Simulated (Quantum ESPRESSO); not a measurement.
# The (110) face of bcc Rb (4-atom slab): surface electronic structure, part 2 of 2

Wanted: the bands by layer, the work function or ionisation potential, and valence spectra of the (110) face of bcc Rb (4-atom slab).

Quantum ESPRESSO 7.5; DFT, PBEsol, plane waves, ultrasoft GBRV pseudopotentials, scalar-relativistic (the session's first sound run).

So far, work function, upper face (eV): step 7 (planar potential and vacuum level) 2.28.

## 9. Bands by layer

The bands are solved at chosen points on the fixed potential, and their plane-wave coefficients give each state's share by layer.

Contents of bands.in:

```
&control
  calculation = 'bands'
  prefix = 'pes'
  outdir = './tmp'
  pseudo_dir = './pp'
  verbosity = 'high'
/
&system
  ibrav = 0
  nat = 4
  ntyp = 1
  ecutwfc = 40.0
  ecutrho = 200.0
  occupations = 'smearing'
  nbnd = 36
  smearing = 'fd'
  degauss = 0.00367
/
&electrons
  conv_thr = 4e-09
  mixing_beta = 0.3
  electron_maxstep = 120
  mixing_mode = 'local-TF'
  diago_full_acc = .true.
/
ATOMIC_SPECIES
Rb 85.4678 rb_pbesol_v1.uspp.F.UPF
CELL_PARAMETERS angstrom
 4.854072150 0.000000000 0.000000000
 -6.472094580 4.576462910 0.000000000
 0.000000000 0.000000000 27.889998680
ATOMIC_POSITIONS crystal
Rb 0.000000000 0.000000000 0.713158850
Rb -0.000000200 0.500000000 0.571052950
Rb 0.000000000 0.000000000 0.428947070
Rb -0.000000200 0.500000000 0.286841160
K_POINTS crystal
40
 0.50000000 0.00000000 0.00000000 1
 0.45833333 0.00000000 0.00000000 1
 0.41666667 0.00000000 0.00000000 1
 0.37500000 0.00000000 0.00000000 1
 0.33333333 0.00000000 0.00000000 1
 0.29166667 0.00000000 0.00000000 1
 ! [... 32 more points ...]
 0.05000000 0.05000000 0.00000000 1
 0.02500000 0.02500000 0.00000000 1
```

Launch:

```bash
OMP_NUM_THREADS=1 mpirun -n 8 pw.x -nk 8 -in bands.in > bands.out
```

Wall time 3.2 min (8 MPI ranks of Arm Neoverse N1, shared host).

A(k,E), total over k along the path and E. Zero: Fermi level.

Values in eV⁻¹, 12 rows by 16 columns, each cell a mean:
```
5.3 3.8 4.7 4.3 4.6 3.6 2.1 3.1 6.0 6.0 3.9 4.4 4.1 4.7 3.9 2.5
4.1 4.6 4.9 4.1 3.8 4.6 4.3 4.5 4.7 4.1 4.7 4.7 4.5 3.5 4.7 4.3
5.6 6.3 3.3 2.0 2.0 3.1 4.1 4.2 3.0 4.0 4.7 3.7 2.1 2.0 2.5 4.1
2.2 2.2 1.6 1.2 1.2 1.5 3.6 2.8 1.8 2.0 3.3 1.8 1.2 1.1 1.3 3.0
0.2 0.4 1.9 1.6 1.6 1.9 0.8 1.3 1.9 1.4 0.4 1.9 1.6 1.7 1.8 1.3
0.1 0.1 0.6 1.9 1.9 0.8 0.1 0.1 0.1 0.1 0.1 0.4 1.8 2.0 1.3 0.1
0.0 0.0 0.1 0.2 0.2 0.1 0.0 0.0 0.0 0.0 0.0 0.1 0.1 0.2 0.1 0.0
0.0 0.0 0.0 0.0 0.0 0.0 0.0 0.0 0.0 0.0 0.0 0.0 0.0 0.0 0.0 0.0
0.0 0.0 0.0 0.0 0.0 0.0 0.0 0.0 0.0 0.0 0.0 0.0 0.0 0.0 0.0 0.0
0.0 0.0 0.0 0.0 0.0 0.0 0.0 0.0 0.0 0.0 0.0 0.0 0.0 0.0 0.0 0.0
0.0 0.0 0.0 0.0 0.0 0.0 0.0 0.0 0.0 0.0 0.0 0.0 0.0 0.0 0.0 0.0
0.0 0.0 0.0 0.0 0.0 0.0 0.0 0.0 0.0 0.0 0.0 0.0 0.0 0.0 0.0 0.0
```
Columns: k along the path (Å⁻¹) from 0 to 4.22 (not evenly spaced); rows upwards: E (eV) from -7.7 to 3.60.

A(k,E), top over k along the path and E. Zero: Fermi level.

Values in eV⁻¹, 12 rows by 16 columns, each cell a mean:
```
1.44 1.02 1.17 0.96 1.02 0.82 0.60 0.81 1.48 1.55 1.04 1.03 0.92 1.07 0.87 0.64
1.29 1.57 1.21 0.83 0.76 1.12 1.07 1.12 1.16 1.05 1.33 1.21 0.95 0.66 1.08 1.09
1.41 1.50 0.84 0.55 0.54 0.82 1.25 1.22 0.77 1.02 1.32 0.96 0.57 0.53 0.68 1.18
0.46 0.50 0.43 0.31 0.31 0.42 0.88 0.71 0.52 0.56 0.76 0.49 0.32 0.30 0.36 0.76
0.04 0.08 0.50 0.45 0.45 0.53 0.17 0.27 0.45 0.30 0.08 0.47 0.46 0.46 0.52 0.28
0.01 0.02 0.13 0.47 0.48 0.16 0.02 0.02 0.03 0.02 0.02 0.08 0.42 0.49 0.27 0.03
0.01 0.01 0.01 0.03 0.04 0.01 0.01 0.01 0.01 0.01 0.01 0.01 0.03 0.04 0.02 0.01
0.01 0.01 0.01 0.01 0.01 0.01 0.01 0.01 0.01 0.01 0.01 0.01 0.01 0.01 0.01 0.01
0.00 0.00 0.00 0.01 0.01 0.00 0.00 0.00 0.00 0.00 0.00 0.00 0.00 0.01 0.00 0.00
0.00 0.00 0.00 0.00 0.00 0.00 0.00 0.00 0.00 0.00 0.00 0.00 0.00 0.00 0.00 0.00
0.00 0.00 0.00 0.00 0.00 0.00 0.00 0.00 0.00 0.00 0.00 0.00 0.00 0.00 0.00 0.00
0.00 0.00 0.00 0.00 0.00 0.00 0.00 0.00 0.00 0.00 0.00 0.00 0.00 0.00 0.00 0.00
```
Columns: k along the path (Å⁻¹) from 0 to 4.22 (not evenly spaced); rows upwards: E (eV) from -7.7 to 3.60.

A(k,E), middle over k along the path and E. Zero: Fermi level.

Values in eV⁻¹, 12 rows by 16 columns, each cell a mean:
```
1.13 0.69 0.74 0.90 0.96 0.53 0.17 0.34 1.08 1.02 0.69 0.72 0.83 1.01 0.67 0.22
0.70 0.63 1.04 0.75 0.69 0.92 0.91 0.96 1.05 0.92 0.86 0.98 0.85 0.61 0.92 0.89
1.37 1.57 0.73 0.30 0.30 0.65 0.83 0.84 0.64 0.84 1.04 0.81 0.34 0.28 0.49 0.85
0.58 0.56 0.33 0.21 0.20 0.32 0.84 0.67 0.44 0.47 0.82 0.39 0.22 0.19 0.25 0.71
0.04 0.10 0.42 0.39 0.39 0.43 0.23 0.35 0.44 0.36 0.11 0.43 0.38 0.41 0.40 0.32
0.01 0.02 0.18 0.42 0.42 0.22 0.02 0.02 0.03 0.02 0.02 0.12 0.41 0.43 0.33 0.03
0.01 0.01 0.01 0.05 0.05 0.02 0.01 0.01 0.01 0.01 0.01 0.01 0.04 0.06 0.02 0.01
0.00 0.00 0.01 0.01 0.01 0.01 0.00 0.01 0.01 0.01 0.01 0.01 0.01 0.01 0.01 0.01
0.00 0.00 0.00 0.00 0.00 0.00 0.00 0.00 0.00 0.00 0.00 0.00 0.00 0.00 0.00 0.00
0.00 0.00 0.00 0.00 0.00 0.00 0.00 0.00 0.00 0.00 0.00 0.00 0.00 0.00 0.00 0.00
0.00 0.00 0.00 0.00 0.00 0.00 0.00 0.00 0.00 0.00 0.00 0.00 0.00 0.00 0.00 0.00
0.00 0.00 0.00 0.00 0.00 0.00 0.00 0.00 0.00 0.00 0.00 0.00 0.00 0.00 0.00 0.00
```
Columns: k along the path (Å⁻¹) from 0 to 4.22 (not evenly spaced); rows upwards: E (eV) from -7.7 to 3.60.

Peaks of A(k,E) at the labelled points: for each region the eleven nearest the zero at most, each over 6 % of that point's highest, and the highest may be left out; weight and spread sum the levels within three half widths or 0.3 eV, so near peaks share levels. Peaks of the spectral function, the first 40 of 110 rows:

```csv
point,weight on,E (eV),A (1/eV),weight near the peak,rms spread of levels (eV)
"(½,0)",total,0.38,3.861,1,0
"(½,0)",total,0.9,7.449,5,0.161
"(½,0)",total,1.12,8.872,5,0.153
"(½,0)",total,1.76,6.938,2,0.008
"(½,0)",total,2.66,7.659,4,0.114
"(½,0)",total,2.88,9.611,6,0.187
"(½,0)",total,3.18,8.213,4,0.133
"(½,0)",total,3.58,5.377,4,0.126
"(½,0)",top,0.38,0.649,0.145,0
"(½,0)",top,0.74,1.591,0.735,0.099
"(½,0)",top,0.92,1.684,1.225,0.172
"(½,0)",top,1.12,2.091,1.03,0.137
"(½,0)",top,1.76,3.028,0.914,0.008
"(½,0)",top,2.64,1.806,1.068,0.117
"(½,0)",top,2.88,2.771,1.483,0.165
"(½,0)",top,3.18,1.792,0.945,0.133
"(½,0)",middle,0.36,1.305,0.369,0
"(½,0)",middle,0.84,1.781,1.228,0.146
"(½,0)",middle,1.12,2.866,1.501,0.157
"(½,0)",middle,2.66,1.987,0.698,0.082
"(½,0)",middle,3,1.675,1.084,0.116
"(½,0)",middle,3.18,2.611,1.028,0.103
"(½,0)",middle,3.56,1.505,0.568,0.087
Γ,total,-1.88,3.478,1,0
Γ,total,-1.54,3.558,1,0
Γ,total,-0.98,3.42,1,0
Γ,total,-0.28,3.356,1,0
Γ,total,0.72,3.517,1,0
Γ,total,1.12,3.584,1,0
Γ,total,1.7,3.546,1,0
Γ,total,2.44,6.933,3,0.107
Γ,total,2.66,5.446,4,0.166
Γ,total,2.82,5.006,2,0.086
Γ,total,3.16,5.011,3,0.116
Γ,top,-1.88,0.572,0.147,0
Γ,top,-1.54,1.15,0.338,0
Γ,top,-0.98,1.094,0.324,0
Γ,top,-0.28,0.744,0.218,0
Γ,top,0.72,1.051,0.301,0
Γ,top,1.12,1.138,0.327,0
```

States with weight above 0.08 nearest the zero at (½,0) of the zone, within the window kept, -1.9 to 3.7 eV (levels that the program groups as degenerate share a row):

| E (eV) | weight, total | weight, top | weight, middle |
| --- | --- | --- | --- |
| 0.37 | 1.00 | 0.14 | 0.37 |
| 0.71 | 1.00 | 0.34 | 0.06 |
| 0.84 | 1.00 | 0.13 | 0.39 |
| 0.93 | 1.00 | 0.26 | 0.05 |
| 1.12 | 1.00 | 0.15 | 0.52 |
| 1.13 | 1.00 | 0.34 | 0.21 |
| 1.27 | 1.00 | 0.15 | 0.33 |
| 1.76 | 1.00 | 0.46 | 0.01 |
| 1.77 | 1.00 | 0.45 | 0.02 |
| 2.61 | 1.00 | 0.30 | 0.18 |

States with weight above 0.08 nearest the zero at Γ of the zone, within the window kept, -1.9 to 3.7 eV (levels that the program groups as degenerate share a row):

| E (eV) | weight, total | weight, top | weight, middle |
| --- | --- | --- | --- |
| -1.89 | 1.00 | 0.15 | 0.38 |
| -1.54 | 1.00 | 0.34 | 0.05 |
| -0.98 | 1.00 | 0.32 | 0.30 |
| -0.28 | 1.00 | 0.22 | 0.21 |
| 0.72 | 1.00 | 0.30 | 0.15 |
| 1.12 | 1.00 | 0.33 | 0.13 |
| 1.70 | 1.00 | 0.18 | 0.14 |
| 2.40 | 1.00 | 0.12 | 0.05 |
| 2.46 | 1.00 | 0.19 | 0.21 |
| 2.65 | 1.00 | 0.18 | 0.33 |

States with weight above 0.08 nearest the zero at (0,½) of the zone, within the window kept, -1.9 to 3.7 eV (levels that the program groups as degenerate share a row):

```csv
E (eV),"weight, total","weight, top","weight, middle"
0.06,2.00,0.25,0.82
0.27,2.00,0.64,0.12
0.92,2.00,0.63,0.59
1.40,2.00,0.64,0.28
1.81,2.00,0.57,0.29
2.42,2.00,0.28,0.75
2.71,2.00,0.80,0.06
```

States with weight above 0.08 nearest the zero at (½,½) of the zone, within the window kept, -1.9 to 3.7 eV (levels that the program groups as degenerate share a row):

```csv
E (eV),"weight, total","weight, top","weight, middle"
0.06,2.00,0.25,0.82
0.27,2.00,0.64,0.12
0.92,2.00,0.63,0.59
1.40,2.00,0.64,0.28
1.81,2.00,0.57,0.29
2.42,2.00,0.28,0.75
2.71,2.00,0.80,0.06
```

## 10. With LDA: self-consistent run

This step: DFT, LDA, plane waves, ultrasoft GBRV pseudopotentials, scalar-relativistic (Quantum ESPRESSO 7.5).

The run is repeated with LDA on the same cell, to see how much the levels hang on the functional.

Contents of scf.in:

```
&control
  calculation = 'scf'
  prefix = 'pes'
  outdir = './tmp'
  pseudo_dir = './pp'
  tprnfor = .true.
/
&system
  ibrav = 0
  nat = 4
  ntyp = 1
  ecutwfc = 40.0
  ecutrho = 200.0
  occupations = 'smearing'
  nbnd = 36
  smearing = 'fd'
  degauss = 0.00367
/
&electrons
  conv_thr = 4e-09
  mixing_beta = 0.3
  electron_maxstep = 120
  mixing_mode = 'local-TF'
/
ATOMIC_SPECIES
Rb 85.4678 rb_lda_v1.uspp.F.UPF
CELL_PARAMETERS angstrom
 4.854072150 0.000000000 0.000000000
 -6.472094580 4.576462910 0.000000000
 0.000000000 0.000000000 27.889998680
ATOMIC_POSITIONS crystal
Rb 0.000000000 0.000000000 0.713158850
Rb -0.000000200 0.500000000 0.571052950
Rb 0.000000000 0.000000000 0.428947070
Rb -0.000000200 0.500000000 0.286841160
K_POINTS automatic
14 14 1 0 0 0
```

Launch:

```bash
OMP_NUM_THREADS=1 mpirun -n 8 pw.x -nk 8 -in scf.in > scf.out
```

It took 11 min on 8 MPI ranks.

This step gave:

```
free energy  : -2898.4047 eV
Fermi energy : 0.09460 eV
```

## 11. With LDA: planar potential

Contents of pp.in:

```
&inputpp
  prefix = 'pes'
  outdir = './tmp'
  filplot = 'v.dat'
  plot_num = 11
/
```

Contents of average.in:

```
1
v.dat
1.0
400
3
3.779
```

Launch:

```bash
OMP_NUM_THREADS=1 pp.x -in pp.in > pp.out
OMP_NUM_THREADS=1 average.x < average.in > average.out
```

It took 3.6 s on 1 MPI rank.

This step gave:

- work function, upper face: 2.413 eV
- work function, lower face: 2.413 eV

From the Fermi level. The planar mean, electrostatic potential by z:

```
z (Å)  planar mean, electrostatic potential (eV)
    0                                       2.41
    1                                       2.41
    2                                       2.41
    3                                       2.41
    4                                       2.39
    5                                       2.29
    6                                       1.89
    7                                      0.147
    8                                      -8.46
    9                                      0.483
   10                                       2.03
   11                                      0.294
   12                                      -8.35
   13                                      0.614
   14                                       2.02
   15                                      0.136
   16                                      -8.24
   17                                      0.734
   18                                       2.03
   19                                    -0.0592
   20                                      -8.20
   21                                      0.533
   22                                       1.97
   23                                       2.31
   24                                       2.39
   25                                       2.41
   26                                       2.41
   27                                       2.41
```

For the work function, upper face, step 7 gave 2.28 eV; this run, with LDA ultrasoft GBRV and potentials gbrv-LDA-1.5, gives 2.41 eV (+6 %).

## 12. With LDA

Edit bands.in of step 9 so:

```diff
@@ -26,3 +26,3 @@
 ATOMIC_SPECIES
-Rb 85.4678 rb_pbesol_v1.uspp.F.UPF
+Rb 85.4678 rb_lda_v1.uspp.F.UPF
 CELL_PARAMETERS angstrom
```

Launch:

```bash
OMP_NUM_THREADS=1 mpirun -n 8 pw.x -nk 8 -in bands.in > bands.out
```

Wall time 3.1 min (8 MPI ranks); 25 min of CPU time.

A(k,E), total over k along the path and E. Zero: Fermi level.

Ten even steps from '_' (0.0 eV⁻¹) to '@' (7.8 eV⁻¹), each cell a mean:
```
##**++**++++**####==--::__::++**%%##==++##++++++####++--::..
%%==--++##++==++++****==--====##@@@@##==--****++++++++##====
====++**++**##++****++++++++****----**********##++****++**++
==##%%**##++::::::==++==++++==++####++##****++::::::::++++++
####@@%%==--::::::::==**++++**==--==##++**++--::::::::==++++
####**::::..::::::....--==--==::::::--++==::..::::::::..--==
::....::....______..::--##++::::::::::==--::..________::::**
______::::..::::::..::--::----::::--::__::::....::::....::::
________::::::..::::::..____..::::..______::::::....::::::__
__________::::::::--..______________________::::::::::::____
____________::--::..__________________________::--::..______
____________________________________________________________
____________________________________________________________
____________________________________________________________
____________________________________________________________
____________________________________________________________
____________________________________________________________
____________________________________________________________
____________________________________________________________
____________________________________________________________
____________________________________________________________
____________________________________________________________
```
Columns: k along the path (Å⁻¹) from 0 to 4.22 (not evenly spaced); rows upwards: E (eV) from -7.7 to 3.60.

Peaks of A(k,E) at the labelled points: for each region the eleven nearest the zero at most, each over 6 % of that point's highest, and the highest may be left out; weight and spread sum the levels within three half widths or 0.3 eV, so near peaks share levels. Peaks of the spectral function, the first 40 of 114 rows:

```
point  weight on  E (eV)  A (1/eV)  weight near the peak  rms spread of levels (eV)
(½,0)      total    0.34     4.474                     1                          0
(½,0)      total     0.7     5.432                     3                      0.119
(½,0)      total    0.96     8.123                     5                      0.169
(½,0)      total    1.14     10.28                     5                      0.138
(½,0)      total     1.8      8.35                     2                      0.007
(½,0)      total    2.62     7.609                     4                      0.127
(½,0)      total    2.84     10.85                     5                      0.143
(½,0)      total    3.18     8.345                     3                      0.127
(½,0)        top    0.34     0.707                 0.144                          0
(½,0)        top     0.7     1.632                 0.729                      0.131
(½,0)        top    0.98     1.846                 1.218                      0.183
(½,0)        top    1.14     2.442                 1.027                      0.122
(½,0)        top     1.8     3.722                  0.92                      0.007
(½,0)        top    2.56     1.851                  1.11                      0.131
(½,0)        top    2.84     3.266                 1.359                      0.141
(½,0)        top     3.2     1.805                 0.654                      0.134
(½,0)     middle    0.34     1.566                 0.371                          0
(½,0)     middle     0.9     2.062                 1.233                       0.14
(½,0)     middle    1.16     3.407                 1.506                      0.143
(½,0)     middle    1.78     0.239                 0.025                      0.007
(½,0)     middle    2.62     2.154                 0.667                      0.087
(½,0)     middle    2.92     1.766                 1.285                      0.223
(½,0)     middle    3.18     2.821                 0.998                      0.117
(½,0)     middle    3.56     1.907                 0.604                       0.07
    Γ      total    -1.9     4.236                     1                          0
    Γ      total   -1.56      4.26                     1                          0
    Γ      total   -0.98     4.163                     1                          0
    Γ      total    -0.3     4.087                     1                          0
    Γ      total    0.78     4.278                     1                          0
    Γ      total    1.14     4.318                     1                          0
    Γ      total    1.72     4.286                     1                          0
    Γ      total    2.48     9.416                     4                      0.121
    Γ      total    2.76     5.795                     4                      0.121
    Γ      total     3.1     5.259                     3                      0.135
    Γ      total    3.38     10.66                     4                       0.14
    Γ        top    -1.9      0.67                 0.147                          0
    Γ        top   -1.56     1.399                 0.339                          0
    Γ        top   -0.98     1.344                 0.326                          0
    Γ        top    -0.3     0.873                 0.211                          0
    Γ        top    0.78     1.286                 0.302                          0
```

Levels are drawn here with a half width of 0.08 eV, so heights of A(k,E) don't compare between steps with other widths.

## 13. Results

```yaml
work_function: 2.28 eV
```

The Fermi level of the (110) face of bcc Rb (4-atom slab) lies 2.28 eV below the vacuum. At 21.2 eV the valence spectrum has its highest listed peak within 10.8 eV at 0.2 eV (Rb 4d). The shell named is the one with most of the intensity, cross sections included, not always the one with most states there. In the main run, from 1486.7 eV towards hard X-rays the Rb 4s share grows by 29 points, as its cross section falls more slowly with photon energy than those of the shells it gains on. Small or evenly spaced maxima in the DOS and spectra can be ripples of the k-mesh or the slab's few quantum-well levels. The slab's own atoms span 11.9 Å, so bulk bands appear as a few quantum-well levels, and states of the two faces can mix.

[Logs are printed without paths, hosts, clocks, repeated set-up lines and the standing remarks that a program may print on its own settings, such as how far it seeks lower states.]

[Hosts, paths, dates, database ids (printed as entryN), source tags and the programs' standing remarks are cut or masked in the printed files.]

[Maps of the electrostatic potential energy from the unnamed code leave out the sawtooth potential of an applied field or a dipole correction, so their vacuum need not be flat; work functions include it.]
